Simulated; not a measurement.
# The gap of CsGeCl3 (R3m): a ladder of methods and an error budget, part 2 of 3

Aim: a best estimate of the quasiparticle gap of CsGeCl3 (R3m), with each correction and its cost laid out.

Density functionals, hybrids, G0W0, plane waves, PAW. Known limits of the many-body steps: not at the basis limit; no spin-orbit coupling.

So far. Step 5 (r2SCAN): The gap stands +0.30 eV against PBE. Step 6 (HSE06): The gap stands +0.75 eV against PBE.

In doubt: masses and optical values from hybrid runs of this build are listed as unsure (step 12), which bears on the screening that GW takes from such a start.

## (7) PBE0

PBE0 differs from HSE06 by long-range exchange, so the pair shows what that tail is worth.

This step: DFT, PBE0, plane waves, PAW.

input.yaml

```yaml
crystal:
  lattice:
    - [3.8468163907, 2.2209604787, 3.1783005336]
    - [-3.8468163907, 2.2209604787, 3.1783005336]
    - [0.0, -4.4419209574, 3.1783005336]
  atoms:
    - { symbol: Cs, position: [0.99840335, 0.99840335, 0.99840335] }
    - { symbol: Ge, position: [0.51553315, 0.51553315, 0.51553315] }
    - { symbol: Cl, position: [0.49671267, 0.49671267, 0.94863817] }
    - { symbol: Cl, position: [0.49671267, 0.94863817, 0.49671267] }
    - { symbol: Cl, position: [0.94863817, 0.49671267, 0.49671267] }
kpoints:
  mp_grid: { grid: [4, 4, 4] }
  band_path:
    path:
      - [0.0, 0.0, 0.0]
      - [0.5, 0.5, 0.5]
      - [0.5077962409, 0.4922037591, 0.5]
      - [0.5, -0.4922037591, 0.4922037591]
      - [0.5, 0.0, 0.0]
      - [0.4961018796, -0.4961018796, 0.0]
      - [0.5038981204, 0.0, 0.4961018796]
      - [0.5, 0.0, 0.5]
    npoints: 1
hamiltonian:
  xc: pbe0
scf:
  occupations: { method: fixed }
  n_extra_bands: 5
output:
  forces: true
  stress: true
  eigenvalues: true
```

On the command line:

```bash
dft run input.yaml --threads 3 --pin off --max-ram 64512MiB --backend cuda --events-out ev --progress --plain --runs-dir out --devices 1 --max-vram 24GiB  # rebuilt from the run's record
```

Numbers of over 12 decimals in the logs are rounded to 6 here.

Log:

```text
[...]
GPUs: using 1 of 1 available (devices: 1).
[...]
GPU FFT provider: cuFFT
GPU libraries: cuBLAS 13.8.2, cuFFT 12.4.0, cuSOLVER 12.3.4
Crystal: 5 atoms, lattice volume = 162.925 Å³
Basis set: ecut = 420 eV, 3179 PW (Γ), exchange–correlation on 80×80×80 points (8 copies of the dense FFT grid, shifted against one another)
[...]
--- Band table (eV; the first three rows and the last of 13) ---
  k-point 0: bands = [... 18 lower, -0.2887, -0.1433, -0.1433, 0.1539, 8.0496, 8.8143, 8.8143, 9.5599, ... 1 higher]
  k-point 1: bands = [... 18 lower, -0.3319, -0.2939, -0.1930, 0.5248, 8.5790, 8.9869, 9.2234, 9.3294, ... 1 higher]
  k-point 2: bands = [... 18 lower, -0.3982, -0.3013, -0.2659, 1.1777, 7.4363, 9.3444, 9.7592, 10.0261, ... 1 higher]
  k-point 12: bands = [... 18 lower, 0.1153, 0.1153, 0.1740, 3.0155, 6.5488, 6.5488, 6.6177, 9.9238, ... 1 higher]
[key lines of the parts left out:]
Free energy (F): -13218.476683 eV
Fermi energy:    3.015492 eV
P = ⅓ Tr σ = 0.4393 GPa (4.393 kbar)
```

Run time: 32 s. Hardware: 1 × NVIDIA H100 80GB HBM3 (shared by 3 runs) with 3 threads of AMD EPYC 7R13 (Zen 3), shared host; peak memory 3.2 GiB; 62 s of CPU time.

This step gave:

| Property | Result |
| --- | --- |
| gap | 3.533 eV |
| valence top at | T |
| conduction bottom at | T |
| least direct gap | 3.533 eV |

The gap stands +1.43 eV against PBE.

## (8) DDH-PBE0

Here the share of exact exchange is set once to one over ε∞ of the semilocal ground state, the screening that GW applies at long range.

This step: DFT, dielectric-dependent PBE0 (fraction 1/eps_inf of PBE), plane waves, PAW.

Changes to input.yaml since step 7:

```diff
@@ -11,2 +11,3 @@
     - { symbol: Cl, position: [0.94863817, 0.49671267, 0.49671267] }
+  host: atoms
 kpoints:
@@ -25,3 +26,6 @@
 hamiltonian:
-  xc: pbe0
+  xc:
+    exchange: pbe
+    correlation: pbe
+    exx: { coeff: inverse_dielectric }
 scf:
```

Log:

```text
[...]
the fraction of exact exchange is that of a crystal of Cs1Ge1Cl3
GPUs: using 1 of 1 available (devices: 1).
[...]
a weight of exact exchange comes from the crystal, and the text's number only plans the run
Solving k-mesh 2×2×2 for the fraction of exact exchange
[...]
--- Band table (eV; the first three rows and the last of 13) ---
  k-point 0: bands = [... 18 lower, -0.4108, -0.2616, -0.2616, 0.0441, 8.1075, 8.8728, 8.8728, 9.6272, ... 1 higher]
  k-point 1: bands = [... 18 lower, -0.4511, -0.4155, -0.3120, 0.4248, 8.6400, 9.0595, 9.2837, 9.3903, ... 1 higher]
  k-point 2: bands = [... 18 lower, -0.5185, -0.4225, -0.3856, 1.0887, 7.5007, 9.4069, 9.8225, 10.1068, ... 1 higher]
  k-point 12: bands = [... 18 lower, -0.0032, -0.0032, 0.0552, 2.9462, 6.6063, 6.6063, 6.6787, 9.9879, ... 1 higher]
[key lines of the parts left out:]
Free energy (F): -13219.120303 eV
Fermi energy:    2.946196 eV
P = ⅓ Tr σ = 0.3850 GPa (3.850 kbar)
```

Wall time 44 s (1 × NVIDIA H100 80GB HBM3 (shared by 3 runs) with 3 threads); peak memory 3.4 GiB.

Numbers from this step:

| Item | Value |
| --- | --- |
| gap | 3.660 eV |
| valence top at | T |
| conduction bottom at | T |
| least direct gap | 3.660 eV |
| exact-exchange fraction | 0.2713 |

The gap stands +1.56 eV against PBE; the share of exchange is 0.271, one over an ε∞ of 3.7.

## (9) Dielectric tensor

ε∞ sets how strongly the crystal screens. Perturbation theory gives it with local fields and without a sum over empty bands.

This step: dielectric response by perturbation theory, PBE, plane waves, PAW.

input.yaml

```yaml
crystal:
  lattice:
    - [3.8468163907, 2.2209604787, 3.1783005336]
    - [-3.8468163907, 2.2209604787, 3.1783005336]
    - [0.0, -4.4419209574, 3.1783005336]
  atoms:
    - { symbol: Cs, position: [0.99840335, 0.99840335, 0.99840335] }
    - { symbol: Ge, position: [0.51553315, 0.51553315, 0.51553315] }
    - { symbol: Cl, position: [0.49671267, 0.49671267, 0.94863817] }
    - { symbol: Cl, position: [0.49671267, 0.94863817, 0.49671267] }
    - { symbol: Cl, position: [0.94863817, 0.49671267, 0.49671267] }
kpoints:
  mp_grid: { grid: [4, 4, 4] }
hamiltonian:
  xc: pbe
scf:
  occupations: { method: fixed }
dielectric: {}
```

Log:

```text
GPUs: using 1 of 1 available (devices: 1).
[...]
GPU FFT provider: cuFFT
GPU libraries: cuBLAS 13.8.2, cuFFT 12.4.0, cuSOLVER 12.3.4
Crystal: 5 atoms, lattice volume = 162.925 Å³
Basis set: ecut = 420 eV, 3179 PW (Γ), exchange–correlation on 80×80×80 points (8 copies of the dense FFT grid, shifted against one another)
Bands: 27, of which v1, the nominal top of the filled ones, is band 22 counted from 1 (21 counted from 0)
Symmetry: 6 space group operations
k-points: 24 of 64 (irreducible under 2 space group operations, time reversal used)
[...]
GPU buffer pool allocated for 64000 grid points (all kernels)
[...]
SCF iter   1: F=—  HF=-13211.045693 eV  |F-HF|=—  |Δ(HF+E_count)|=         —  Δρ=9.04e-4  dr2=1.76e-3  ethr=1.77e-3  ⟨swp⟩=5.1  Hψ=2595  notcnv=0  defer=65
[...]
SCF iter   9: F=-13211.044432 eV  HF=-13211.044432 eV  |F-HF|=1.82e-12  |Δ(HF+E_count)|=  2.09e-10  Δρ=5.21e-8  dr2=8.21e-12  ethr=1.00e-12  ⟨swp⟩=9.3  Hψ=2581  notcnv=0
SCF 1 converged in 9 iterations: F = -13211.044432 eV  dr2 = 8.21e-12
[...]
the response reads at least the filled bands of the reference SCF and the lowest empty band at each k-point, and that SCF's band table does not vouch for those bands. The notice of the band table in this run's record says why
[...]
SCF 1 converged in 4 iterations: F = -13211.042271 eV  dr2 = 9.58e-8
[...]
SCF converged after 9 iterations
Free energy (F): -13211.044432 eV
[...]
Internal energy: -13211.044432 eV  (E = F + TS)
E sigma→0 (E₀):  -13211.044432 eV
Fermi energy:    3.794038 eV
[...]
--- Band table (eV; the first three rows and the last of 24) ---
  k-point 0: bands = [... 18 lower, 1.1262, 1.2266, 1.2266, 1.4336, 7.3752, 8.1261, 8.1261, 8.7595, ... 1 higher]
  k-point 1: bands = [... 18 lower, 1.0499, 1.1152, 1.1863, 1.6920, 7.8569, 8.1525, 8.5124, 8.6133, ... 1 higher]
  k-point 2: bands = [... 18 lower, 0.9986, 1.1019, 1.1234, 2.2044, 6.7022, 8.6095, 9.0015, 9.0695, ... 1 higher]
  k-point 23: bands = [... 18 lower, 1.4860, 1.4860, 1.5475, 3.7940, 5.8986, 5.8986, 5.9308, 9.1730, ... 1 higher]
--- Dielectric response (ions clamped): 3 representative field directions + reference, inside a basis on a mesh of 512 k-points (Σ response iterations 18) ---
  ε∞ (high-frequency dielectric tensor):
        3.737236     0.000000     0.000000
        0.000000     3.737236     0.000000
        0.000000     0.000000     3.581726
  Born effective charges Z* (e; rows j = field, columns β = displacement):
    site 0:
         1.34286    0.00000    0.00000
         0.00000    1.34286   -0.00000
         0.00000   -0.00000    1.33450
    site 1:
         3.04368   -0.00000   -0.00000
        -0.00000    3.04368    0.00000
[...]
site 2:
[...]
site 3:
[...]
0.82630   -0.47706   -1.30996
    site 4:
        -1.86797   -0.70286   -0.98394
        -0.70286   -1.05638   -0.56808
        -0.82630   -0.47706   -1.30996
  Z* charge neutrality: 6.966e-3 e pre-enforcement
  solved inside a basis spanned on kpoints, on 8×8×8 k-points, its susceptibility summed on 10×10×10: ε∞ is read to err by 1.4e-2, Z* by 2.6e-2 e (field_mesh: kpoints solves on kpoints); Z* is corrected for what the basis lacks
```

Run time: 21 s. Hardware: 1 × NVIDIA H100 80GB HBM3 (shared by 3 runs) with 3 threads; peak memory 2.2 GiB; 42 s of CPU time.

This step gave:

```
stated error of ε∞ : 0.014
```

One over ε∞ averages 0.27, near the quarter of exact exchange in PBE0.

High-frequency dielectric tensor:

```
3.74 0.00 0.00
0.00 3.74 0.00
0.00 0.00 3.58
```

## (10) G0W0, 4×4×4 mesh, 342 empty bands, screening to 95 eV

G0W0 replaces the xc potential by the self-energy, built once from these orbitals. Only a window of levels is corrected, while the sums run over the empty bands that the input names.

This step: G0W0 on PBE, plane waves, PAW.

Changes to input.yaml since step 9:

```diff
@@ -17,2 +17,7 @@
   occupations: { method: fixed }
-dielectric: {}
+gw:
+  n_empty_bands: 342
+  ecut_chi: 95.0
+  qp_bands: [v2, c2]
+  qp_kpoints: band_edges
+  screening: { model: contour_deformation }
```

Log:

```text
GPUs: using 1 of 1 available (devices: 1).
[...]
GPU FFT provider: cuFFT
GPU libraries: cuBLAS 13.8.2, cuFFT 12.4.0, cuSOLVER 12.3.4
Crystal: 5 atoms, lattice volume = 162.925 Å³
Basis set: ecut = 420 eV, 3179 PW (Γ)
Bands: 27, of which v1, the nominal top of the filled ones, is band 22 counted from 1 (21 counted from 0)
Symmetry: 6 space group operations
[...]
k-points: 13 of 64 (time reversal used)
[...]
6    24      6.3520    -8.3873    -3.5278   -12.6165  0.7851     7.0625     7.0533  root
[...]
12    21      1.5475   -21.0914     3.1755   -16.7392  0.7471     0.3341     0.3708  root
    12    22      3.7940   -18.3348     1.0453   -16.5928  0.7723     3.0899     3.0973  root
    12    23      5.8986    -7.8371    -3.4011   -11.8750  0.7925     6.5422     6.5354  root
    12    24      5.8986    -7.8371    -3.4011   -11.8750  0.7925     6.5422     6.5354  root
[key lines of the parts left out:]
SCF converged after 6 iterations
Free energy (F): -13211.044462 eV
Fermi energy:    3.794029 eV
```

Wall time 12 s (1 × NVIDIA H100 80GB HBM3 (shared by 3 runs) with 3 threads); peak memory 1.7 GiB.

This step gave:

| Quantity | Value |
| --- | --- |
| bands summed | 364 |
| RPA ε∞ on this mesh (eigenvalues) | 3.701, 3.823, 3.823 |
| plane waves in the screening matrix | 347 |
| G0W0 gap on the mesh | 3.438 eV |
| k of the valence top | -0.5, -0.5, -0.5 |
| k of the conduction bottom | -0.5, -0.5, -0.5 |
| starting gap on the mesh | 2.105 eV |
| least direct G0W0 gap on the computed points | 3.438 eV |

The gap on the mesh goes from 2.10 eV to 3.44 eV, a correction of +1.33 eV. Between the two edge states, bare exchange in place of the xc potential would open the gap by 5.78 eV, and correlation takes back 4.45 eV.

## (11) G0W0, 4×4×4 mesh, 968 empty bands, screening to 190 eV

Bands and screening cutoff are moved together, since each hides the error of the other.

Changes to input.yaml since step 10:

```diff
@@ -18,4 +18,4 @@
 gw:
-  n_empty_bands: 342
-  ecut_chi: 95.0
+  n_empty_bands: 968
+  ecut_chi: 190.0
   qp_bands: [v2, c2]
```

Log:

```text
GPUs: using 1 of 1 available (devices: 1).
[...]
GPU FFT provider: cuFFT
GPU libraries: cuBLAS 13.8.2, cuFFT 12.4.0, cuSOLVER 12.3.4
Crystal: 5 atoms, lattice volume = 162.925 Å³
Basis set: ecut = 420 eV, 3179 PW (Γ)
Bands: 27, of which v1, the nominal top of the filled ones, is band 22 counted from 1 (21 counted from 0)
Symmetry: 6 space group operations
[...]
k-points: 13 of 64 (time reversal used)
[...]
GPU buffer pool allocated for 64000 grid points (all kernels)
[...]
SCF iter   1: F=—  HF=-13211.044367 eV  |F-HF|=—  |Δ(HF+E_count)|=         —  Δρ=8.82e-4  dr2=1.61e-3  ethr=1.77e-3  ⟨swp⟩=5.3  Hψ=1422  notcnv=0  defer=34
[...]
SCF iter   6: F=-13211.044462 eV  HF=-13211.044462 eV  |F-HF|=3.43e-8  |Δ(HF+E_count)|=   4.06e-7  Δρ=3.65e-6  dr2=2.36e-8  ethr=2.27e-10  ⟨swp⟩=9.4  Hψ=1460  notcnv=0
SCF 1 converged in 6 iterations: F = -13211.044462 eV  dr2 = 2.36e-8
[...]
G₀W₀ screening: q 1/13
[... further progress lines ...]
[...]
SCF converged after 6 iterations
Free energy (F): -13211.044462 eV
[...]
Internal energy: -13211.044462 eV  (E = F + TS)
E sigma→0 (E₀):  -13211.044462 eV
Fermi energy:    3.794029 eV
[...]
--- Band table (eV; the first three rows and the last of 13) ---
  k-point 0: bands = [... 18 lower, 1.1262, 1.2266, 1.2266, 1.4335, 7.3752, 8.1260, 8.1260, 8.7596, ... 1 higher]
  k-point 1: bands = [... 18 lower, 1.0499, 1.1152, 1.1863, 1.6920, 7.8568, 8.1525, 8.5123, 8.6132, ... 1 higher]
  k-point 2: bands = [... 18 lower, 0.9986, 1.1019, 1.1234, 2.2043, 6.7022, 8.6095, 9.0014, 9.0695, ... 1 higher]
  k-point 12: bands = [... 18 lower, 1.4860, 1.4860, 1.5475, 3.7940, 5.8986, 5.8986, 5.9308, 9.1730, ... 1 higher]
[...]
0    21      1.2266   -20.8286     2.8725   -16.5183  0.7430    -0.2725    -0.2112  root
     0    22      1.4335   -20.1553     2.6011   -16.2180  0.7400     0.0401     0.0973  root
     0    23      7.3752    -4.1007    -3.4391    -7.8690  0.8310     7.7061     7.7044  root
     0    24      8.1260    -3.6941    -3.3724    -7.5459  0.8319     8.6090     8.6054  root
     6    21      1.5104   -21.0242     2.8988   -16.6714  0.7440    -0.0050     0.0565  root
     6    22      3.0438   -18.8305     1.1414   -16.6140  0.7637     1.9454     1.9686  root
     6    23      6.2732    -8.4932    -3.7116   -12.7337  0.7884     6.8070     6.8021  root
     6    24      6.3520    -8.3873    -3.7189   -12.6165  0.7844     6.8668     6.8622  root
     8    21      1.3917   -20.8525     2.9367   -16.4506  0.7430    -0.1372    -0.0734  root
     8    22      2.7407   -18.3668     1.2013   -16.0897  0.7618     1.6400     1.6648  root
     8    23      6.2952    -8.4521    -3.6988   -12.6644  0.7866     6.8132     6.8086  root
     8    24      7.4040    -8.6812    -3.9832   -13.2212  0.7724     7.9679     7.9607  root
    10    21      1.5189   -21.0470     2.8998   -16.6931  0.7440     0.0035     0.0648  root
    10    22      3.2776   -18.3990     0.9437   -16.4141  0.7667     2.2161     2.2364  root
    10    23      6.0884    -8.3940    -3.6519   -12.5562  0.7906     6.6031     6.5987  root
    10    24      6.1242    -8.1477    -3.6390   -12.2716  0.7881     6.6130     6.6091  root
    11    21      1.3836   -20.8423     2.9407   -16.4361  0.7428    -0.1459    -0.0818  root
    11    22      2.7712   -18.4676     1.2104   -16.1798  0.7618     1.6690     1.6938  root
    11    23      6.2980    -8.4582    -3.6985   -12.6709  0.7866     6.8167     6.8121  root
    11    24      7.4403    -8.8519    -3.9899   -13.4113  0.7724     8.0173     8.0098  root
    12    21      1.5475   -21.0914     2.8980   -16.7392  0.7442     0.0322     0.0933  root
    12    22      3.7940   -18.3348     0.7225   -16.5928  0.7703     2.7571     2.7746  root
    12    23      5.8986    -7.8371    -3.5749   -11.8750  0.7918     6.3650     6.3616  root
    12    24      5.8986    -7.8371    -3.5749   -11.8750  0.7918     6.3650     6.3616  root
```

Elapsed: 45 s, on 1 × NVIDIA H100 80GB HBM3 (shared by 3 runs) with 3 threads; peak memory 4 GiB.

Numbers from this step:

```
bands summed                                 : 990
RPA ε∞ on this mesh (eigenvalues)            : 3.696, 3.818, 3.818
plane waves in the screening matrix          : 961
q-points in the mesh                         : 64
G0W0 gap on the mesh                         : 3.587 eV
k of the valence top                         : -0.5, -0.5, -0.5
k of the conduction bottom                   : -0.5, -0.5, -0.5
starting gap on the mesh                     : 2.105 eV
Z at the valence top                         : 0.7703
Z at the conduction bottom                   : 0.7918
least direct G0W0 gap on the computed points : 3.587 eV
```

Against the run with 4×4×4 mesh, 342 empty bands, screening to 95 eV, the gap moves by +0.15 eV.

Limits: finite bands, cutoff and mesh; no spin-orbit coupling. v1 is the top filled band, c1 the lowest empty one. The levels before and after the correction (eV, zero at the valence-band top of each column):

|  | conduction bottom | valence top |
| --- | --- | --- |
| Kohn-Sham | 2.10 | 0.00 |
| G0W0 | 3.59 | 0.00 |

|  | level | occupation | energy (eV) |
| --- | --- | --- | --- |
| Kohn-Sham | (-0.5 -0.5 -0.5) v2 | 2 | -2.247 |
| Kohn-Sham | (-0.5 -0.5 -0.5) v1 | 2 | 0.000 |
| Kohn-Sham | (-0.5 -0.5 -0.5) c1-c2 | 0 | 2.105 |
| G0W0 | (-0.5 -0.5 -0.5) v2 | 2 | -2.681 |
| G0W0 | (-0.5 -0.5 -0.5) v1 | 2 | 0.000 |
| G0W0 | (-0.5 -0.5 -0.5) c1-c2 | 0 | 3.587 |

How the two edges are built up, in eV (the quasiparticle level is the starting level plus Σx plus Σc less Vxc):

| run | edge | start | Σx | Σc | Vxc | Z | QP |
| --- | --- | --- | --- | --- | --- | --- | --- |
| 364 bands | valence top | 3.79 | -18.33 | 1.05 | -16.59 | 0.77 | 3.10 |
| 364 bands | conduction bottom | 5.90 | -7.84 | -3.40 | -11.88 | 0.79 | 6.54 |
| 990 bands | valence top | 3.79 | -18.33 | 0.72 | -16.59 | 0.77 | 2.77 |
| 990 bands | conduction bottom | 5.90 | -7.84 | -3.57 | -11.88 | 0.79 | 6.36 |

## (12) G0W0@HSE06, 4×4×4 mesh, 968 empty bands, screening to 190 eV

The same correction from a different start measures what one shot leaves open.

This step: G0W0 on HSE06, plane waves, PAW.

Changes to input.yaml since step 11:

```diff
@@ -14,3 +14,3 @@
 hamiltonian:
-  xc: pbe
+  xc: hse06
 scf:
```

Log:

```text
GPUs: using 1 of 1 available (devices: 1).
[...]
GPU FFT provider: cuFFT
GPU libraries: cuBLAS 13.8.2, cuFFT 12.4.0, cuSOLVER 12.3.4
Crystal: 5 atoms, lattice volume = 162.925 Å³
Basis set: ecut = 420 eV, 3179 PW (Γ)
Bands: 27, of which v1, the nominal top of the filled ones, is band 22 counted from 1 (21 counted from 0)
Symmetry: 6 space group operations
[...]
k-points: 13 of 64 (time reversal used)
[...]
6    23      6.6321    -8.1715    -3.5272   -12.1042  0.8194     7.0396     7.0377  root
     6    24      6.7012    -8.0340    -3.5299   -11.9566  0.8158     7.0957     7.0939  root
[...]
12    21      0.5701   -21.0920     2.4344   -17.7150  0.7806    -0.3872    -0.3725  root
    12    22      3.3608   -18.3054     0.5889   -16.8908  0.8035     2.5280     2.5351  root
    12    23      6.2127    -7.4972    -3.4047   -11.2679  0.8222     6.5802     6.5787  root
    12    24      6.2127    -7.4972    -3.4047   -11.2679  0.8222     6.5802     6.5787  root
[key lines of the parts left out:]
Free energy (F): -13218.828375 eV
Fermi energy:    3.360809 eV
```

Run time: 2.3 min. Hardware: 1 × NVIDIA H100 80GB HBM3 (shared by 3 runs) with 3 threads; peak memory 4.1 GiB; 3.1 min of CPU time.

Numbers from this step:

```yaml
bands_summed: 990
rpa_eps_infinity_on_this_mesh_eigenvalues: 3.032, 3.132, 3.132
plane_waves_in_the_screening_matrix: 961
g0w0_gap_on_the_mesh: 4.044 eV
k_of_the_valence_top: -0.5, -0.5, -0.5
k_of_the_conduction_bottom: -0.5, -0.5, -0.5
starting_gap_on_the_mesh: 2.852 eV
least_direct_g0w0_gap_on_the_computed_points: 4.044 eV
```

Against the run with 4×4×4 mesh, 968 empty bands, screening to 190 eV on PBE, the gap moves by +0.46 eV, while the start moved by +0.75 eV.

[end of part 2 of 3]

[Paths, hosts, dates, memory and timing lines, banners, echoed tables and standing remarks are left out of the program output.]

[Logs are printed without paths, hosts, clocks, repeated set-up lines and the standing remarks that a program may print on its own settings, such as how far it seeks lower states.]

[Runs of the session that timed out or met a known fault of the program may be left out.]

[Cells called generated may have been cut or substituted from an entry of the Crystallography Open Database or the Materials Project.]

[Hosts, paths, dates, database ids (printed as entryN), source tags and the programs' standing remarks are cut or masked in the printed files.]
